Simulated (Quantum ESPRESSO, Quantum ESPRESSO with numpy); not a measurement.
# Strain and the band edges of CaC2, part 2 of 2

What does a small strain do to the gap and valleys of CaC2? The cell was relaxed beforehand at this level; its volume lies 8.4 % under that of the starting entry.

Quantum ESPRESSO 7.5; DFT LDA, scalar-relativistic, plane waves, PseudoDojo norm-conserving pseudopotentials.

So far. Step 2 (Ground state): At this level the gap is 2.39 eV on the k-mesh of the self-consistent run, which can miss the band edges. Step 3 (Effective masses): The refined gap is 2.393 eV, within a few meV of the value on the ground-state mesh.

## (15) Strained cell: along z, -1 %

The input, bands.in:

```
&control
  verbosity = 'high'
   calculation = 'bands'
   prefix = 'x'
   outdir = './tmp'
   pseudo_dir = './pseudo'
/
&system
  nbnd = 16
   ibrav = 0
   nat = 3
   ntyp = 2
   ecutwfc = 82.0
   occupations = 'fixed'
/
&electrons
  diago_full_acc = .true.
  diago_thr_init = 1.0d-9
   conv_thr = 1.0d-10
   mixing_beta = 0.7
   electron_maxstep = 100
/
ATOMIC_SPECIES
 Ca     40.0780  Ca.upf
 C      12.0110  C.upf
CELL_PARAMETERS angstrom
     1.884351770    1.087931001    3.816790257
    -1.884351770    1.087931001    3.816790257
     0.000000000   -2.175862003    3.816790257
ATOMIC_POSITIONS crystal
 Ca     0.000000000   0.000000000   0.000000000
 C      0.554444221   0.554444221   0.554444221
 C      0.445555779   0.445555779   0.445555779
K_POINTS crystal
 5
   0.000000000  0.500000000  0.500000000 1
   0.500000000  0.000000000  0.500000000 1
   0.500000000  0.500000000  0.000000000 1
   0.000000000  0.000000000  0.000000000 1
   0.500000000  0.500000000  0.500000000 1
```

Launch:

```
OMP_NUM_THREADS=1 mpirun -n 4 pw.x -nk 4 -in bands.in > bands.out
```

Elapsed: 2.8 s, on 4 MPI ranks of Arm Neoverse V1, shared host; peak memory 0.14 GiB; 11 s of CPU time.

From the highest filled level of the list; bands 1 to 9 are filled. Levels at the listed points:

```
 k1   k2   k3  band 7 (eV)  band 8 (eV)  band 9 (eV)  band 10 (eV)  band 11 (eV)  band 12 (eV)
  0  0.5  0.5        -2.36       -1.582        -1.53         2.365         3.835         4.739
0.5    0  0.5        -2.36       -1.582        -1.53         2.365         3.835         4.739
0.5  0.5    0        -2.36       -1.582        -1.53         2.365         3.835         4.739
  0    0    0       -2.732      -0.9827      -0.9827          2.79          2.79         4.136
0.5  0.5  0.5       -1.822       -1.822            0         5.632         5.858         6.011
```

## (16) Deformation potentials

Levels of different cells share no zero. Differences between bands need none; single edges are taken against the potential at the nuclei and a deep semicore band.

This step: DFT LDA, scalar-relativistic, plane waves, PseudoDojo norm-conserving pseudopotentials (Quantum ESPRESSO with numpy post-processing).

Numbers from this step:

```
modulus for uniform scaling (Voigt)     : 66.8 GPa
conduction volume potential             : 4.811 eV, from the deepest semicore band
valence volume potential                : 2.809 eV, from the deepest semicore band
longitudinal constants                  : 115.6, 115.6, 114.6 GPa, along x, y and z of the run's Cartesian frame, ions relaxed
effective acoustic potentials           : 4.71, 3.53 eV, electrons and holes, as the scattering model takes them: the volume part, with a shear part where a uniaxial potential or b and d were obtained; below cubic symmetry the r.m.s. over the strain directions that were run, each counted once
bulk modulus                            : 66.8 GPa
volume deformation potential of the gap : 2.002 eV, dE_gap/dlnV
pressure coefficient of the gap         : -29.5 meV/GPa
```

Central differences at +-0.01; hydro per unit volume strain; mean over a degenerate set; potential at the nuclei: smooth potential under a Gaussian of 0.2 Å, mean over atoms; neither reference gives absolute potentials. Deformation, by row:

```
strain        band  point  kx (Å⁻¹)  ky (Å⁻¹)  kz (Å⁻¹)  dE/d(strain), from the electrostatic potential at the nuclei (eV)  the same from the deepest semicore band (eV)  lowest branch less the mean (eV)  highest branch less the mean (eV)
 hydro  conduction      F    -0.834    -0.481     0.543                                                              2.533                                         4.811                                 -                                  -
 hydro  conduction      Γ         0         0         0                                                              3.169                                         5.446                                 0                                  0
 hydro     valence      T         0         0    -0.815                                                              0.531                                         2.809                                 -                                  -
    xx  conduction      F    -0.834    -0.481     0.543                                                              3.847                                         6.043                                 -                                  -
    xx  conduction      F         0     0.963     0.543                                                              5.097                                         7.293                                 -                                  -
    xx  conduction      Γ         0         0         0                                                              2.072                                         4.268                            -2.626                              2.626
    xx     valence      T         0         0    -0.815                                                              2.631                                         4.827                                 -                                  -
    zz  conduction      F    -0.834    -0.481     0.543                                                             -0.927                                          1.51                                 -                                  -
    zz  conduction      Γ         0         0         0                                                              5.345                                         7.781                                 0                                  0
    zz     valence      T         0         0    -0.815                                                             -3.681                                        -1.244                                 -                                  -
```

One per cent more volume, by uniform scaling, moves the gap of 2.39 eV by +20 meV.

## (17) Results

- modulus for uniform scaling (Voigt): 66.8 GPa
- conduction volume potential: 4.811 eV, from the deepest semicore band
- valence volume potential: 2.809 eV, from the deepest semicore band
- longitudinal constants: 115.6, 115.6, 114.6 GPa, along x, y and z of the run's Cartesian frame, ions relaxed
- effective acoustic potentials: 4.71, 3.53 eV, electrons and holes, as the scattering model takes them: the volume part, with a shear part where a uniaxial potential or b and d were obtained; below cubic symmetry the r.m.s. over the strain directions that were run, each counted once
- bulk modulus: 66.8 GPa
- volume deformation potential of the gap: 2.002 eV, dE_gap/dlnV
- pressure coefficient of the gap: -29.5 meV/GPa

What this shows: The gap changes by 2.00 eV per unit of uniform volume strain, and by -30 meV per GPa of hydrostatic pressure. Uniform shrinking of the cell narrows the gap. Differences between bands need no reference. Shifts of a single edge depend on the reference, and neither one used here is absolute.

[Launcher and loader lines and one remark on files are left out of these logs.]

[Logs are printed without paths, hosts, clocks, repeated set-up lines and the standing remarks that a program may print on its own settings, such as how far it seeks lower states.]

[Hosts, paths, dates, database ids (printed as entryN), source tags and the programs' standing remarks are cut or masked in the printed files.]
